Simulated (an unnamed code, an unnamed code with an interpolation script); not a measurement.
# Cs2GeF6 (Fm-3m): quasiparticle bands by Wannier interpolation

Aim: the G0W0 bands of Cs2GeF6 (Fm-3m) along the symmetry lines, with the gap off the mesh.

Program: the unnamed code. Level of theory: LDA, Wannier functions and G0W0, plane waves, PAW. Results are calculated unless marked as measured.

This is a report of a sequence of runs, with most program output left out.

The database entry behind the starting cell is an old determination (1927), so it need not match the best structure at ambient conditions.

### Step 1. Starting point

It takes space group Fm-3m (No. 225, cubic). Conventional cell: a = 8.990 Å, b = 8.990 Å, c = 8.990 Å, α = 90.00°, β = 90.00°, γ = 90.00°. Nearest to Cs lie 12 F at 3.21 Å. Nearest to Ge lie 6 F at 1.80 Å. Nearest to F lie 1 Ge at 1.80 Å and 4 Cs at 3.21 Å. Farther neighbours and most contacts between anions are not listed.

The cell and positions come from the Crystallography Open Database and are kept as given unless a step says otherwise. Spin-orbit coupling is left out unless a step names it.

### Step 2. LDA bands

The cheap functional maps the bands first; the places of the edges decide which points the dearer methods must see.

This step: DFT, LDA, plane waves, PAW; PAW set soft_1.

input.yaml reads:

```yaml
crystal:
  lattice:
    - [0.0, 4.495, 4.495]
    - [4.495, 0.0, 4.495]
    - [4.495, 4.495, 0.0]
  atoms:
    - { symbol: Cs, position: [0.25, 0.25, 0.25] }
    - { symbol: Cs, position: [0.75, 0.75, 0.75] }
    - { symbol: Ge, position: [0.0, 0.0, 0.0] }
    - { symbol: F, position: [0.8, 0.2, 0.2] }
    - { symbol: F, position: [0.2, 0.8, 0.2] }
    - { symbol: F, position: [0.2, 0.8, 0.8] }
    - { symbol: F, position: [0.8, 0.2, 0.8] }
    - { symbol: F, position: [0.2, 0.2, 0.8] }
    - { symbol: F, position: [0.8, 0.8, 0.2] }
kpoints:
  mp_grid: { grid: [4, 4, 4] }
  band_path:
    path:
      - [[0.0, 0.0, 0.0], [0.5, 0.0, 0.5], [0.625, 0.25, 0.625]]
      - [[0.375, 0.375, 0.75], [0.0, 0.0, 0.0], [0.5, 0.5, 0.5], [0.5, 0.25, 0.75], [0.5, 0.0, 0.5]]
    npoints: 10
hamiltonian:
  xc: lda
  pseudopotentials: { kind: paw, paw: { folder: soft_1 }, xc_functional: pbe }
scf:
  occupations: { method: fermi_dirac, width: 0.02 }
  n_extra_bands: 96
output:
  eigenvalues: true
  forces: true
  stress: true
  fatbands: true
  write_density: true
  write_potential: true
  elf: true
  volumetric_format: npy
```

Run with:

```sh
> dft run input.yaml --threads 2 --pin off --max-ram 92160MiB --backend cuda --events-out ev --progress --plain --runs-dir out --devices 1 --max-vram 13GiB
```

Wall time 8.2 s (1 × NVIDIA H100 80GB HBM3 (shared by 6 runs) with 2 threads of AMD EPYC 7R13 (Zen 3), shared host); peak memory 1.1 GiB.

Numbers from this step:

```yaml
pressure: -1.524 GPa
filled_bands: 37
gap: 6.313 eV
valence_top_at: Γ
conduction_bottom_at: Γ
least_direct_gap: 6.313 eV
```

The gap is direct, at Γ.

The electronic bands at the labelled points (eV, zero at the top of the highest nominally filled band):

| point | band 34 | band 35 | band 36 | band 37 | band 38 | band 39 | band 40 | band 41 |
| --- | --- | --- | --- | --- | --- | --- | --- | --- |
| Γ | -0.47 | 0.00 | 0.00 | 0.00 | 6.31 | 8.67 | 8.67 | 9.27 |
| halfway | -0.46 | -0.03 | -0.03 | 0.00 | 7.02 | 8.96 | 8.97 | 9.20 |
| X | -0.43 | -0.06 | -0.06 | -0.01 | 7.93 | 8.89 | 8.95 | 9.30 |
| halfway | -0.43 | -0.06 | -0.06 | -0.01 | 7.94 | 8.99 | 8.99 | 9.37 |
| U | -0.45 | -0.06 | -0.06 | -0.02 | 7.92 | 9.03 | 9.26 | 9.48 |
| jump to K | -0.45 | -0.06 | -0.06 | -0.02 | 7.92 | 9.03 | 9.26 | 9.48 |
| halfway | -0.49 | -0.02 | -0.02 | -0.02 | 7.09 | 9.00 | 9.09 | 9.44 |
| Γ | -0.47 | 0.00 | 0.00 | 0.00 | 6.31 | 8.67 | 8.67 | 9.27 |
| halfway | -0.47 | -0.02 | -0.01 | -0.01 | 6.86 | 9.03 | 9.10 | 9.10 |
| L | -0.44 | -0.04 | -0.03 | -0.03 | 7.64 | 8.61 | 9.93 | 9.93 |
| halfway | -0.47 | -0.05 | -0.03 | -0.03 | 7.78 | 8.82 | 9.58 | 9.61 |
| W | -0.51 | -0.07 | -0.03 | -0.03 | 7.96 | 9.12 | 9.33 | 9.33 |
| halfway | -0.46 | -0.07 | -0.05 | -0.01 | 7.94 | 9.03 | 9.06 | 9.48 |
| X | -0.43 | -0.06 | -0.06 | -0.01 | 7.93 | 8.89 | 8.95 | 9.30 |

Electrostatic potential energy in the ac plane of the conventional cell at fractional y = 0.000, with atoms of Ge and F within 0.2 Å of it. With pseudopotentials it is smooth inside the atoms' cores, unlike the true potential.

Values in eV, 13 rows by 16 columns, each cell a mean:
```
-17 -11 -14 -25  -1  10  10  10  10  10  10   6 -21 -21  -7 -18
-17   3   8   9   9   9   9  10  10   9   9   9   9   8   5 -11
-37  -2   9   8   8   9   9   6   4   9   9   8   8   9   6 -30
 -5   8   9   8   8   9   6 -27 -33   0   9   8   8   9   9  -1
 10   9   9   9   9   8   6 -17 -23   2   8   9   9   9   9  10
 10  10  10   8  -9  -9  -3 -16 -17  -7  -5 -13   4   9  10  10
 10  10  10   2 -34 -35 -13 -17 -14 -15 -27 -38  -9   9  10  10
 10  10   9   9   0   0   1 -12 -15  -3   2  -3   7   9   9  10
  9   9   9   9   9   9   6 -23 -31   0   9   9   9   9   9   9
-15   6   9   8   8   9   7 -19 -26   3   9   8   8   9   8  -9
-36  -2   9   8   8   9   9   9   8   9   9   8   8   9   6 -29
-14   1   6   6   9   9   9  10  10  10   9   9   7   6   4 -10
-16 -14 -22 -34  -6   9  10  10  10  10  10   3 -29 -29 -11 -17
```
Columns run along a (9.0 Å; values clipped at the 3rd and 97th percentile), rows up along c (9.0 Å), edges of the conventional cell, whose origin can differ from the input's. Atoms in or near the plane, at fractional coordinates: Ge at (0.00, 0.00), Ge at (0.50, 0.50), F at (0.20, 0.00), F at (0.70, 0.50), F at (0.80, 0.00), F at (0.30, 0.50), F at (0.00, 0.20), F at (0.50, 0.70), F at (0.50, 0.30), F at (0.00, 0.80).

Valence density in the ac plane of the conventional cell at fractional y = 0.000, with atoms of Ge and F within 0.2 Å of it. It is the smooth field of the valence electrons, not physical close to the nuclei.

Ten steps, logarithmic in the rise over the least value, from '_' (0 e/Å³) to '@' (35 e/Å³), each cell a mean:
```
%%++::--**##==..____________________--****++::--##
==::..::----::______________________..----::....--
--::..__....__________________________....____..::
**==..______________________________________..--++
##++::________________......________________..==##
**==..______________..--====::______________..--++
--::________________::++##**--..______________..::
____________________::++##**--..__________________
____________________..--====::____________________
____________..::......::::::......::..____________
__________..--++==::::==**++::::--++==::__________
__________::++##**==::**@@%%==--++##**--..________
__________..++##**--::++%%##--::++##**--__________
____________::----::..::==--....::----..__________
______________....__..::--::..____....____________
____________________..==**++::..__________________
..__________________::++####==..________________..
==--..______________..==**++--________________::==
##++::________________::--::..______________..--**
##++::______________________________________..--**
==--..________________________________________::==
::::......::..________________________..::......::
**==::::==++--..____________________::==++--::::++
@@**::==**##++::__________________..--####++--==%%
```
Columns run along a (9.0 Å), rows up along c (9.0 Å), edges of the conventional cell, whose origin can differ from the input's. Atoms in or near the plane, at fractional coordinates: Ge at (0.00, 0.00), Ge at (0.50, 0.50), F at (0.20, 0.00), F at (0.70, 0.50), F at (0.80, 0.00), F at (0.30, 0.50), F at (0.00, 0.20), F at (0.50, 0.70), F at (0.50, 0.30), F at (0.00, 0.80).

### Step 3. Wannier functions (Cs:6s Cs:5p F:2p Ge:4s) on 8×8×8

Localised functions give a small Hamiltonian that interpolates between mesh points at no cost.

This step: maximally localised Wannier functions, LDA, plane waves, PAW; PAW set soft_1.

input.yaml, the sections that differ from step 2:

```yaml
kpoints:
  mp_grid: { grid: [4, 4, 4] }
scf:
  occupations: { method: fixed }
  n_extra_bands: 96
output:
  wannier:
    kmesh: [8, 8, 8]
    projections:
      - { species: Cs, l: s, shell: 6 }
      - { species: Cs, l: p, shell: 5 }
      - { species: F, l: p, shell: 2 }
      - { species: Ge, l: s, shell: 4 }
    minimise: true
    write_hr: true
    seedname: w
    conv_tol: 1.0e-06
    max_iter: 20000
    stability_check: false
    disentanglement:
      window: [-4.08, 15.14]
      frozen_window: [-4.08, 9.01]
      conv_tol: 1.0e-08
# crystal, hamiltonian: as in step 2
```

Elapsed: 34 s, on 1 × NVIDIA H100 80GB HBM3 (shared by 6 runs) with 2 threads; peak memory 2.2 GiB.

Numbers from this step:

- gauge-invariant spread: 51.33 Å²
- diagonal spread: 0.01968 Å²
- off-diagonal spread: 3.591 Å²
- total spread: 54.94 Å²
- least projectability: 0.002478
- localisation steps: 184
- disentanglement steps: 181
- r.m.s. interpolation error: 0.001074 eV
- r.m.s. error near the gap: 0.001357 eV

Near the gap the model misses directly solved bands by 1.4 meV r.m.s. and by 30 meV at most in the window tested. This tests the starting bands, not the corrections carried with them.

Wannier functions, by row:

| function | x (Å) | y (Å) | z (Å) | spread (Å²) | nearest atom | distance (Å) |
| --- | --- | --- | --- | --- | --- | --- |
| 1 | 2.248 | 2.248 | 2.248 | 8.232 | Cs1 | 0 |
| 2 | 6.743 | 6.743 | 6.743 | 8.232 | Cs2 | 0 |
| 3 | 2.247 | 2.248 | 2.247 | 1.479 | Cs1 | 0 |
| 4 | 2.247 | 2.248 | 2.248 | 1.479 | Cs1 | 0 |
| 5 | 2.247 | 2.247 | 2.248 | 1.479 | Cs1 | 0 |
| 6 | 6.742 | 6.743 | 6.742 | 1.479 | Cs2 | 0 |
| 7 | 6.742 | 6.743 | 6.743 | 1.479 | Cs2 | 0 |
| 8 | 6.742 | 6.742 | 6.743 | 1.479 | Cs2 | 0 |
| 9 | 1.766 | 4.495 | 4.495 | 0.591 | F4 | 0.032 |
| 10 | 1.464 | 4.495 | 4.495 | 1.495 | F4 | 0.334 |
| 11 | 1.766 | 4.495 | 4.495 | 0.591 | F4 | 0.032 |
| 12 | 4.495 | 1.766 | 4.495 | 0.591 | F5 | 0.032 |
| 13 | 4.495 | 1.766 | 4.495 | 0.591 | F5 | 0.032 |
| 14 | 4.495 | 1.464 | 4.495 | 1.495 | F5 | 0.334 |
| 15 | 7.224 | 4.495 | 4.495 | 0.591 | F6 | 0.032 |
| 16 | 7.526 | 4.495 | 4.495 | 1.495 | F6 | 0.334 |
| 17 | 7.224 | 4.495 | 4.495 | 0.591 | F6 | 0.032 |
| 18 | 4.495 | 7.224 | 4.495 | 0.591 | F7 | 0.032 |
| 19 | 4.495 | 7.224 | 4.495 | 0.591 | F7 | 0.032 |
| 20 | 4.495 | 7.526 | 4.495 | 1.495 | F7 | 0.334 |
| 21 | 4.495 | 4.495 | 1.464 | 1.495 | F8 | 0.334 |
| 22 | 4.495 | 4.495 | 1.766 | 0.591 | F8 | 0.032 |
| 23 | 4.495 | 4.495 | 1.766 | 0.591 | F8 | 0.032 |
| 24 | 4.495 | 4.495 | 7.526 | 1.495 | F9 | 0.334 |
| 25 | 4.495 | 4.495 | 7.224 | 0.591 | F9 | 0.032 |
| 26 | 4.495 | 4.495 | 7.224 | 0.591 | F9 | 0.032 |
| 27 | 0 | 0 | 0 | 13.54 | Ge3 | 0 |

Frozen up to 8.61 eV; above it the model need not follow the bands. The electronic bands at the labelled points (eV, zero at the valence-band top):

| point | band 34 | band 35 | band 36 | band 37 | band 38 | band 39 | band 40 | band 41 |
| --- | --- | --- | --- | --- | --- | --- | --- | --- |
| Γ | -0.47 | 0.00 | 0.00 | 0.00 | 6.31 | 9.66 | 12.44 | 14.01 |
| halfway | -0.46 | -0.03 | -0.03 | 0.00 | 7.02 | 9.56 | 10.34 | 11.57 |
| X | -0.43 | -0.06 | -0.06 | -0.01 | 7.93 | 9.19 | 10.01 | 10.25 |
| halfway | -0.43 | -0.06 | -0.06 | -0.01 | 7.94 | 9.29 | 10.11 | 10.37 |
| U | -0.45 | -0.06 | -0.06 | -0.02 | 7.92 | 9.61 | 10.13 | 10.63 |
| jump to K | -0.45 | -0.06 | -0.06 | -0.02 | 7.92 | 9.61 | 10.13 | 10.63 |
| halfway | -0.49 | -0.02 | -0.02 | -0.02 | 7.08 | 9.70 | 10.78 | 11.58 |
| Γ | -0.47 | 0.00 | 0.00 | 0.00 | 6.31 | 9.66 | 12.44 | 14.01 |
| halfway | -0.47 | -0.02 | -0.01 | -0.01 | 6.86 | 9.69 | 10.96 | 12.07 |
| L | -0.44 | -0.04 | -0.03 | -0.03 | 7.64 | 8.61 | 10.55 | 11.32 |
| halfway | -0.47 | -0.05 | -0.03 | -0.03 | 7.78 | 9.80 | 10.26 | 10.82 |
| W | -0.52 | -0.07 | -0.03 | -0.03 | 7.96 | 9.86 | 9.86 | 10.69 |
| halfway | -0.46 | -0.07 | -0.05 | -0.01 | 7.94 | 9.39 | 10.15 | 10.46 |
| X | -0.43 | -0.06 | -0.06 | -0.01 | 7.93 | 9.19 | 10.01 | 10.25 |

The same for Kohn-Sham, solved directly:

| point | band 34 | band 35 | band 36 | band 37 | band 38 | band 39 | band 40 | band 41 |
| --- | --- | --- | --- | --- | --- | --- | --- | --- |
| Γ | -0.47 | 0.00 | 0.00 | 0.00 | 6.31 | 8.67 | 8.67 | 9.27 |
| X | -0.43 | -0.06 | -0.06 | -0.01 | 7.93 | 8.89 | 8.95 | 9.30 |
| U | -0.45 | -0.06 | -0.06 | -0.02 | 7.92 | 9.03 | 9.26 | 9.48 |
| K | -0.45 | -0.06 | -0.06 | -0.02 | 7.92 | 9.03 | 9.26 | 9.48 |
| Γ | -0.47 | 0.00 | 0.00 | 0.00 | 6.31 | 8.67 | 8.67 | 9.27 |
| L | -0.44 | -0.04 | -0.03 | -0.03 | 7.64 | 8.61 | 9.93 | 9.93 |
| W | -0.51 | -0.07 | -0.03 | -0.03 | 7.96 | 9.12 | 9.33 | 9.33 |
| X | -0.43 | -0.06 | -0.06 | -0.01 | 7.93 | 8.89 | 8.95 | 9.30 |

### Step 4. G0W0 at every point of the mesh: 4×4×4 mesh, 757 empty bands, screening to 150 eV, PAW set soft_1 files

G0W0 replaces the xc potential by the self-energy, built once from these orbitals. Only a window of levels is corrected, while the sums run over the empty bands that the input names.

This step: G0W0 on LDA, plane waves, PAW; PAW set soft_1.

input.yaml, the sections that differ from step 3:

```yaml
scf:
  occupations: { method: fixed }
gw:
  n_empty_bands: 757
  ecut_chi: 150.0
  qp_bands: [v23, c2]
  screening: { model: contour_deformation }
# crystal, kpoints, hamiltonian: as in step 3
# output: removed
```

It took 59 s on 1 × NVIDIA H100 80GB HBM3 (shared by 6 runs) with 2 threads; peak memory 2.1 GiB.

Numbers from this step:

* bands summed: 794
* RPA ε∞ on this mesh (eigenvalues): 2.023, 2.023, 2.023
* plane waves in the screening matrix: 749
* q-points in the mesh: 64
* G0W0 gap on the mesh: 10.35 eV
* k of the valence top: 0, 0, 0
* k of the conduction bottom: 0, 0, 0
* starting gap on the mesh: 6.313 eV
* Z at the valence top: 0.7883
* Z at the conduction bottom: 0.8779
* least direct G0W0 gap on the computed points: 10.35 eV

The gap on the mesh goes from 6.31 eV to 10.35 eV, a correction of +4.04 eV. Between the two edge states, bare exchange in place of the xc potential would open the gap by 12.80 eV, and correlation takes back 8.76 eV.

### Step 5. Interpolating the corrections

A script adds the corrections, carried to the Wannier functions and back, to the LDA levels, along the path and on a 9×9×9 mesh.

| Property | Result |
| --- | --- |
| G0W0 gap over the zone | 10.35 eV |
| valence top at | Γ |
| conduction bottom at | Γ |
| starting gap over the zone | 6.313 eV |
| least direct G0W0 gap | 10.35 eV |
| G0W0 gap on the mesh | 10.35 eV |
| valence width, start | 4.322 eV |
| valence width, G0W0 | 4.646 eV |
| gap by a rigid shift | 10.35 eV |

Levels solved directly plus the interpolated quasiparticle correction. Limits: finite bands, cutoff and mesh; no spin-orbit coupling. Quasiparticle bands along the path, in eV, zero at the valence-band top of each set:

| point | band 34 | band 35 | band 36 | band 37 | band 38 |
| --- | --- | --- | --- | --- | --- |
| Γ | -0.42 | 0.00 | 0.00 | 0.00 | 10.35 |
| halfway | -0.43 | -0.03 | -0.03 | 0.00 | 11.27 |
| X | -0.40 | -0.07 | -0.07 | -0.01 | 12.81 |
| halfway | -0.40 | -0.07 | -0.07 | -0.01 | 12.81 |
| U | -0.42 | -0.06 | -0.06 | -0.02 | 12.74 |
| jump to K | -0.42 | -0.06 | -0.06 | -0.02 | 12.74 |
| halfway | -0.45 | -0.03 | -0.02 | -0.02 | 11.39 |
| Γ | -0.42 | 0.00 | 0.00 | 0.00 | 10.35 |
| halfway | -0.43 | -0.02 | -0.01 | -0.01 | 11.06 |
| L | -0.40 | -0.05 | -0.03 | -0.03 | 12.29 |
| halfway | -0.44 | -0.06 | -0.03 | -0.03 | 12.48 |
| W | -0.47 | -0.08 | -0.03 | -0.03 | 12.86 |
| halfway | -0.43 | -0.08 | -0.06 | -0.01 | 12.83 |
| X | -0.40 | -0.07 | -0.07 | -0.01 | 12.81 |

The same for LDA:

| point | band 34 | band 35 | band 36 | band 37 | band 38 |
| --- | --- | --- | --- | --- | --- |
| Γ | -0.47 | 0.00 | 0.00 | 0.00 | 6.31 |
| X | -0.43 | -0.06 | -0.06 | -0.01 | 7.93 |
| U | -0.45 | -0.06 | -0.06 | -0.02 | 7.92 |
| K | -0.45 | -0.06 | -0.06 | -0.02 | 7.92 |
| Γ | -0.47 | 0.00 | 0.00 | 0.00 | 6.31 |
| L | -0.44 | -0.04 | -0.03 | -0.03 | 7.64 |
| W | -0.51 | -0.07 | -0.03 | -0.03 | 7.96 |
| X | -0.43 | -0.06 | -0.06 | -0.01 | 7.93 |

[end of part 1 of 2]

[Paths, hosts, dates, memory and timing lines, banners, echoed tables and standing remarks are left out of the program output.]

[Logs are printed without paths, hosts, clocks, repeated set-up lines and the standing remarks that a program may print on its own settings, such as how far it seeks lower states.]

[Runs of the session that timed out or met a known fault of the program may be left out.]

[Hosts, paths, dates, database ids (printed as entryN), source tags and the programs' standing remarks are cut or masked in the printed files.]
